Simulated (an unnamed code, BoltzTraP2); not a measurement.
# Strain and the band edges of AlGaP2

Aim: how do the band edges of AlGaP2 move and split under small strains? The cell was relaxed beforehand at this level; its volume lies 0.4 % under that of the starting entry.

Calculated with the unnamed code; DFT PBEsol, scalar-relativistic, plane waves, PAW.

## Step 1: Set-up

Symmetry: P-4m2, No. 115, tetragonal system. Conventional cell: a = 3.859 Å, b = 3.859 Å, c = 5.452 Å, α = 90.00°, β = 90.00°, γ = 90.00°. Nearest to Al lie 4 P at 2.36 Å. Nearest to Ga lie 4 P at 2.36 Å. Nearest to P lie 2 Ga at 2.36 Å and 2 Al at 2.36 Å. Farther neighbours are not listed.

## Step 2: Tighter thresholds

The runs that follow take small differences, which need a base closer to rest than an ordinary relaxation gives.

input.yaml

```yaml
crystal:
  lattice:
    - [3.8590823437, 0.0, 0.0]
    - [0.0, 3.8590823437, 0.0]
    - [0.0, 0.0, 5.4523478655]
  atoms:
    - { symbol: Al, position: [0.5, 0.5, 0.5] }
    - { symbol: Ga, position: [0.0, 0.0, 0.0] }
    - { symbol: P, position: [0.0, 0.5, 0.2496783549] }
    - { symbol: P, position: [0.5, 0.0, 0.7503216451] }
kpoints:
  mp_grid: { grid: [8, 8, 6] }
hamiltonian:
  xc: pbesol
scf:
  occupations: { method: fixed }
output:
  forces: true
  stress: true
  eigenvalues: true
  write_density: true
  write_potential: true
  elf: true
  volumetric_format: npy
relax:
  adjacent_minimum: "off"
  f_tol: 0.001
  max_steps: 60
  cell: { stress_tol: 0.01 }
```

Command:

```bash
$ dft run input.yaml --threads 2 --pin off --max-ram 5120MiB --backend cpu --events-out ev --progress --plain --runs-dir out
```

Numbers of over 12 decimals in the logs are rounded to 6 here.

Log:

```text
Engine: dft, x86_64-unknown-linux-gnu
Pseudopotentials: kind: paw
Pseudopotential: Al, paw, valence charge 3, recommended cutoff 420 eV (normal), Al.paw
Pseudopotential: Ga, paw, valence charge 13, recommended cutoff 420 eV (normal), Ga.paw
Pseudopotential: P, paw, valence charge 5, recommended cutoff 420 eV (normal), P.paw
Functional definition: PBEsol
  exchange = pbesol_x
[...]
F+E_penalty+E_count = -5749.77589588 eV   max|allowed force component| = 1.103e-4 eV/Å   (the final SCF, on the basis selected at the relaxed cell)
  cell:  # Å, volume = 81.1992 Å³
    - [3.8590823437, 0.0, 0.0]
    - [0.0, 3.8590823437, 0.0]
    - [0.0, 0.0, 5.4523478655]
  atoms:
    - { symbol: Al, position: [0.5, 0.5, 0.500000] }
    - { symbol: Ga, position: [0.0, 0.0, 0.0] }
    - { symbol: P, position: [0.0, 0.5, 0.249678] }
    - { symbol: P, position: [0.5, 0.0, 0.750322] }
[key lines of the parts left out:]
SCF converged after 7 iterations
Free energy (F): -5749.775896 eV
Fermi energy:    5.982974 eV
P = ⅓ Tr σ = -0.0012 GPa (-0.012 kbar)
```

It took 6 s on 2 threads of INTEL XEON PLATINUM 8581C at 2.30GHz (Emerald Rapids), shared host; peak memory 0.5 GiB.

Little changed from the start: no atom moved by 0.005 Å and no cell edge by 0.1 %.

Numbers from this step:

```yaml
free_energy: -5749.7759 eV
pressure: -0.001167 GPa
energy_per_atom: -1437.4440 eV
volume_per_atom: 20.30 Å³
vbm_k: 0, 0, 0
cbm_k: -0.5, -0.5, 0
gap_on_the_ground_state_mesh: 1.476 eV
direct_gap_on_the_ground_state_mesh: 1.541 eV
```

## Step 3: Effective masses

Central differences along 13 directions give the curvature at each extremum. Two step lengths are used, which the caption names.

input.yaml, the sections that differ from step 2:

```yaml
scf:
  occupations: { method: gaussian, width: 0.01 }
  n_extra_bands: 10
output:
  eigenvalues: true
  eigenstates:
    kpoints:
      - [-0.5, -0.5, 0.0]
      - [-0.495086464, -0.5, 0.0]
      - [-0.5, -0.495086464, 0.0]
      - [-0.5, -0.5, 0.006942145]
      - [-0.496525605, -0.496525605, 0.0]
      - [-0.496525605, -0.503474395, 0.0]
      - [-0.496525605, -0.5, 0.004908838]
      - [-0.496525605, -0.5, -0.004908838]
      [... 204 more points cut here ...]
checkpoint:
  read: start.run
  write: ck
  compress: false
  write_wavefunctions: false
  write_every: 100000
# crystal, kpoints, hamiltonian: as in step 2
# relax: removed
```

Log:

```text
Warning: checkpoint.read: basis.xc_grid differs: saved 2, current 1 (points along each axis for each point of the dense box; where the key is left out runs that use forces, runs that use the stress, dielectric runs by a finite field, finite-displacement phonons, runs of phonons.displacement_patterns under a GGA or a meta-GGA, phonons by method: dfpt, dielectric runs by the response, runs on support functions, runs on [...]
[...]
--- Band table (eV; the first three rows and the last of 60) ---
  k-point 0: bands = [... 9 lower, 3.5660, 5.9352, 5.9830, 5.9830, 7.5242, 7.7459, 8.7394, 10.1428, ... 6 higher]
  k-point 1: bands = [... 9 lower, 3.6710, 5.2598, 5.7058, 5.7058, 7.5133, 8.1883, 9.3026, 9.8216, ... 6 higher]
  k-point 2: bands = [... 9 lower, 3.9757, 4.0515, 5.1162, 5.1162, 7.8087, 8.8775, 9.1306, 10.1720, ... 6 higher]
  k-point 59: bands = [... 9 lower, 2.4535, 2.6806, 2.8204, 2.8204, 10.3643, 10.3643, 11.0757, 11.6398, ... 6 higher]
[key lines of the parts left out:]
SCF converged after 7 iterations
Free energy (F): -5749.775888 eV
Fermi energy:    6.721199 eV
```

It took 9.9 s on 2 threads; peak memory 0.52 GiB.

This step gave:

```
gap                             : 1.476 eV
least direct gap at the extrema : 1.541 eV
```

Principal masses from central differences at 0.008 and 0.03 1/Å; none where several bands meet, where no mass tensor could be fitted or where the gap at the point is too small for a parabola. Band extrema:

| band | point | k1 | k2 | k3 | valleys in the zone | degeneracy | E - E_VBM (eV) | direct gap there (eV) | m1 (m_e) | m2 (m_e) | m3 (m_e) | DOS mass of one valley (m_e) | conductivity mass (m_e) | non-parabolicity (1/eV) |
| --- | --- | --- | --- | --- | --- | --- | --- | --- | --- | --- | --- | --- | --- | --- |
| conduction | M | -0.5 | -0.5 | 0 | 1 | 2 | 1.476 | 3.843 | - | - | - | - | - | - |
| conduction | Γ-Z 0.20 | 0 | 0 | 0.0996 | 2 | 1 | 1.498 | 1.604 | 0.22 | 0.22 | 0.665 | 0.319 | 0.284 | - |
| conduction | R | 0 | -0.5 | -0.5 | 2 | 1 | 1.668 | 2.563 | 0.13 | 0.181 | 0.365 | 0.205 | 0.188 | - |
| valence | Γ | 0 | 0 | 0 | 1 | 2 | 0 | 1.541 | - | - | - | - | - | - |

The refined gap is 1.476 eV, within a few meV of the value on the ground-state mesh.

## Step 4: Strained cell: uniform, +0.5 %

Uniform scaling of the cell gives the volume potentials and the stiffness against it.

The cell differs from the one that the last finished run ended in (a 3.859 → 3.878 Å, b 3.859 → 3.878 Å, c 5.452 → 5.480 Å).

input.yaml

```yaml
crystal:
  lattice:
    - [3.8783777554, 0.0, 0.0]
    - [0.0, 3.8783777554, 0.0]
    - [0.0, 0.0, 5.4796096048]
  atoms:
    - { symbol: Al, position: [0.5, 0.5, 0.5] }
    - { symbol: Ga, position: [0.0, 0.0, 0.0] }
    - { symbol: P, position: [0.0, 0.5, 0.2496783549] }
    - { symbol: P, position: [0.5, 0.0, 0.7503216451] }
kpoints:
  mp_grid: { grid: [6, 6, 4] }
hamiltonian:
  xc: pbesol
scf:
  occupations: { method: gaussian, width: 0.01 }
  n_extra_bands: 8
output:
  forces: true
  stress: true
  eigenvalues: true
  eigenstates:
    kpoints:
      - [0.5, 0.5, 0.0]
      - [0.0, 0.0, -0.099556831]
      - [0.0, 0.5, 0.5]
      - [0.5, 0.0, 0.5]
      - [0.0, 0.0, 0.0]
  write_potential: true
  volumetric_format: npy
relax:
  adjacent_minimum: "off"
  f_tol: 0.002
  max_steps: 30
```

Log:

```text
[...]
--- Relaxed structure (2 steps of the walk, 2 accepted, 0 SCFs on fresh bases) ---
  F+E_penalty+E_count = -5749.76331654 eV   max|allowed force component| = 9.828e-4 eV/Å
  atoms:
    - { symbol: Al, position: [0.500000, 0.500000, 0.500000] }
    - { symbol: Ga, position: [0, 0.0, 0] }
    - { symbol: P, position: [0, 0.500000, 0.249758] }
    - { symbol: P, position: [0.500000, 0.0, 0.750242] }
[key lines of the parts left out:]
SCF converged after 6 iterations
Free energy (F): -5749.763317 eV
Fermi energy:    6.572341 eV
P = ⅓ Tr σ = -1.2389 GPa (-12.389 kbar)
```

Run time: 3.6 s. Hardware: 2 threads; peak memory 0.45 GiB; 6.8 s of CPU time.

No atom moved by 0.005 Å in the relaxation.

A gap read on the k-mesh alone can miss the band edges.

From the run's Fermi level; bands 1 to 13 are filled. Levels at the listed points:

| k1 | k2 | k3 | band 11 (eV) | band 12 (eV) | band 13 (eV) | band 14 (eV) | band 15 (eV) | band 16 (eV) |
| --- | --- | --- | --- | --- | --- | --- | --- | --- |
| 0.5 | 0.5 | 0 | -3.124 | -3.124 | -3.082 | 0.7524 | 0.7524 | 0.8234 |
| 0 | 0 | -0.0996 | -1.082 | -0.8561 | -0.8561 | 0.7617 | 1.224 | 2.129 |
| 0 | 0.5 | 0.5 | -1.711 | -1.652 | -1.634 | 0.8681 | 1.861 | 3.751 |
| 0.5 | 0 | 0.5 | -1.711 | -1.652 | -1.634 | 0.8681 | 1.861 | 3.751 |
| 0 | 0 | 0 | -0.7976 | -0.7524 | -0.7524 | 0.8132 | 0.9847 | 1.915 |

The pressure is -1.24 GPa.

## Step 5: Strained cell: uniform, -0.5 %

The opposite sign, so that central differences cancel the even orders.

The cell differs from the one that the last finished run ended in (a 3.878 → 3.840 Å, b 3.878 → 3.840 Å, c 5.480 → 5.425 Å).

input.yaml: that of step 4 with these lines changed.

```diff
@@ -2,5 +2,5 @@
   lattice:
-    - [3.8783777554, 0.0, 0.0]
-    - [0.0, 3.8783777554, 0.0]
-    - [0.0, 0.0, 5.4796096048]
+    - [3.839786932, 0.0, 0.0]
+    - [0.0, 3.839786932, 0.0]
+    - [0.0, 0.0, 5.4250861262]
   atoms:
```

Log:

```text
[...]
Crystal: 4 atoms, lattice volume = 79.987 Å³
Basis set: ecut = 420 eV, 1539 PW (Γ), exchange–correlation on 54×54×80 points (8 copies of the dense FFT grid, shifted against one another)
Bands: 21, of which v1, the nominal top of the filled ones, is band 13 counted from 1 (12 counted from 0)
Symmetry: 8 space group operations
[...]
k-point 29: bands = [... 9 lower, 2.5544, 2.7911, 2.9278, 2.9278, 10.5360, 10.5360, 11.3204, 11.8739, ... 4 higher]
--- Relaxed structure (2 steps of the walk, 2 accepted, 0 SCFs on fresh bases) ---
  F+E_penalty+E_count = -5749.76305774 eV   max|allowed force component| = 4.689e-4 eV/Å
  atoms:
    - { symbol: Al, position: [0.5, 0.5, 0.5] }
    - { symbol: Ga, position: [0, 0.0, 0.0] }
    - { symbol: P, position: [0, 0.5, 0.249647] }
    - { symbol: P, position: [0.5, 0.0, 0.750353] }
[key lines of the parts left out:]
SCF converged after 6 iterations
Free energy (F): -5749.763058 eV
Fermi energy:    6.875741 eV
P = ⅓ Tr σ = 1.3439 GPa (13.439 kbar)
```

Elapsed: 4.3 s, on 2 threads; peak memory 0.47 GiB.

No atom moved by 0.005 Å in the relaxation.

From the run's Fermi level; bands 1 to 13 are filled. Levels at the listed points:

| k1 | k2 | k3 | band 11 (eV) | band 12 (eV) | band 13 (eV) | band 14 (eV) | band 15 (eV) | band 16 (eV) |
| --- | --- | --- | --- | --- | --- | --- | --- | --- |
| 0.5 | 0.5 | 0 | -3.178 | -3.178 | -3.127 | 0.7219 | 0.7219 | 0.8258 |
| 0 | 0 | -0.0996 | -1.045 | -0.8303 | -0.8303 | 0.7538 | 1.257 | 2.359 |
| 0 | 0.5 | 0.5 | -1.708 | -1.655 | -1.631 | 0.9915 | 2 | 3.769 |
| 0.5 | 0 | 0.5 | -1.708 | -1.655 | -1.631 | 0.9915 | 2 | 3.769 |
| 0 | 0 | 0 | -0.7744 | -0.7219 | -0.7219 | 0.7911 | 1.057 | 2.129 |

The pressure is 1.34 GPa.

## Step 6: Strained cell: along x, +0.5 %

A stretch along x gives the potentials and stresses for that axis.

The cell differs from the one that the last finished run ended in (a 3.840 → 3.878 Å, b 3.840 → 3.859 Å, c 5.425 → 5.452 Å).

input.yaml: that of step 5 with these lines changed.

```diff
@@ -2,5 +2,5 @@
   lattice:
-    - [3.839786932, 0.0, 0.0]
-    - [0.0, 3.839786932, 0.0]
-    - [0.0, 0.0, 5.4250861262]
+    - [3.8783777554, 0.0, 0.0]
+    - [0.0, 3.8590823437, 0.0]
+    - [0.0, 0.0, 5.4523478655]
   atoms:
```

Log:

```text
[...]
Crystal: 4 atoms, lattice volume = 81.605 Å³
Basis set: ecut = 420 eV, 1611 PW (Γ), exchange–correlation on 54×54×80 points (8 copies of the dense FFT grid, shifted against one another)
Bands: 21, of which v1, the nominal top of the filled ones, is band 13 counted from 1 (12 counted from 0)
Symmetry: 4 space group operations
[...]
--- Relaxed structure (4 steps of the walk, 4 accepted, 0 SCFs on fresh bases) ---
  F+E_penalty+E_count = -5749.76719822 eV   max|allowed force component| = 3.452e-5 eV/Å
  atoms:
    - { symbol: Al, position: [0.500000, 0.5, 0.499626] }
    - { symbol: Ga, position: [0.0, 0.0, -0.000354682] }
    - { symbol: P, position: [0.0, 0.5, 0.250121] }
    - { symbol: P, position: [0.500000, 0.0, 0.750608] }
[key lines of the parts left out:]
SCF converged after 6 iterations
Free energy (F): -5749.767198 eV
Fermi energy:    6.680880 eV
P = ⅓ Tr σ = -0.4174 GPa (-4.174 kbar)
```

It took 9.6 s on 2 threads; peak memory 0.51 GiB; 18 s of CPU time.

No atom moved by 0.005 Å in the relaxation.

From the run's Fermi level; bands 1 to 13 are filled. Levels at the listed points:

| k1 | k2 | k3 | band 11 (eV) | band 12 (eV) | band 13 (eV) | band 14 (eV) | band 15 (eV) | band 16 (eV) |
| --- | --- | --- | --- | --- | --- | --- | --- | --- |
| 0.5 | 0.5 | 0 | -3.145 | -3.145 | -3.1 | 0.7355 | 0.7421 | 0.8239 |
| 0 | 0 | -0.0996 | -1.071 | -0.8815 | -0.8401 | 0.7378 | 1.22 | 2.191 |
| 0 | 0.5 | 0.5 | -1.727 | -1.692 | -1.635 | 0.8762 | 1.874 | 3.715 |
| 0.5 | 0 | 0.5 | -1.708 | -1.652 | -1.626 | 0.9248 | 1.919 | 3.762 |
| 0 | 0 | 0 | -0.7911 | -0.7751 | -0.7355 | 0.7825 | 0.9973 | 1.969 |

## Step 7: Strained cell: along x, -0.5 %

The opposite sign, so that central differences cancel the even orders.

The cell differs from the one that the last finished run ended in (a 3.878 → 3.840 Å).

input.yaml: that of step 6 with these lines changed.

```diff
@@ -2,3 +2,3 @@
   lattice:
-    - [3.8783777554, 0.0, 0.0]
+    - [3.839786932, 0.0, 0.0]
     - [0.0, 3.8590823437, 0.0]
```

Log:

```text
[...]
Crystal: 4 atoms, lattice volume = 80.793 Å³
Basis set: ecut = 420 eV, 1567 PW (Γ), exchange–correlation on 54×54×80 points (8 copies of the dense FFT grid, shifted against one another)
Bands: 21, of which v1, the nominal top of the filled ones, is band 13 counted from 1 (12 counted from 0)
Symmetry: 4 space group operations
[...]
k-point 47: bands = [... 9 lower, 2.4883, 2.7189, 2.8570, 2.8573, 10.3994, 10.4124, 11.1397, 11.7007, ... 4 higher]
--- Relaxed structure (3 steps of the walk, 3 accepted, 0 SCFs on fresh bases) ---
  F+E_penalty+E_count = -5749.76695368 eV   max|allowed force component| = 1.937e-3 eV/Å
  atoms:
    - { symbol: Al, position: [0.5, 0.5, 0.500364] }
    - { symbol: Ga, position: [0.0, 0.0, 0.000389129] }
    - { symbol: P, position: [0.0, 0.5, 0.249279] }
    - { symbol: P, position: [0.5, 0.0, 0.749968] }
[key lines of the parts left out:]
SCF converged after 6 iterations
Free energy (F): -5749.766954 eV
Fermi energy:    6.782234 eV
P = ⅓ Tr σ = 0.4438 GPa (4.438 kbar)
```

It took 7.2 s on 2 threads; peak memory 0.49 GiB.

Hardly anything moved in the relaxation; the energy changed by under 0.2 meV an atom.

From the run's Fermi level; bands 1 to 13 are filled. Levels at the listed points:

| k1 | k2 | k3 | band 11 (eV) | band 12 (eV) | band 13 (eV) | band 14 (eV) | band 15 (eV) | band 16 (eV) |
| --- | --- | --- | --- | --- | --- | --- | --- | --- |
| 0.5 | 0.5 | 0 | -3.175 | -3.174 | -3.126 | 0.7157 | 0.7212 | 0.8084 |
| 0 | 0 | -0.0996 | -1.074 | -0.8648 | -0.8214 | 0.7564 | 1.252 | 2.272 |
| 0 | 0.5 | 0.5 | -1.686 | -1.649 | -1.632 | 0.9647 | 1.968 | 3.77 |
| 0.5 | 0 | 0.5 | -1.727 | -1.674 | -1.656 | 0.9163 | 1.923 | 3.741 |
| 0 | 0 | 0 | -0.7989 | -0.7575 | -0.7157 | 0.7938 | 1.043 | 2.049 |

(Part 1 of 2 ends here.)

[Launcher and loader lines and one remark on files are left out of these logs.]

[Logs are printed without paths, hosts, clocks, repeated set-up lines and the standing remarks that a program may print on its own settings, such as how far it seeks lower states.]

[Hosts, paths, dates, database ids (printed as entryN), source tags and the programs' standing remarks are cut or masked in the printed files.]
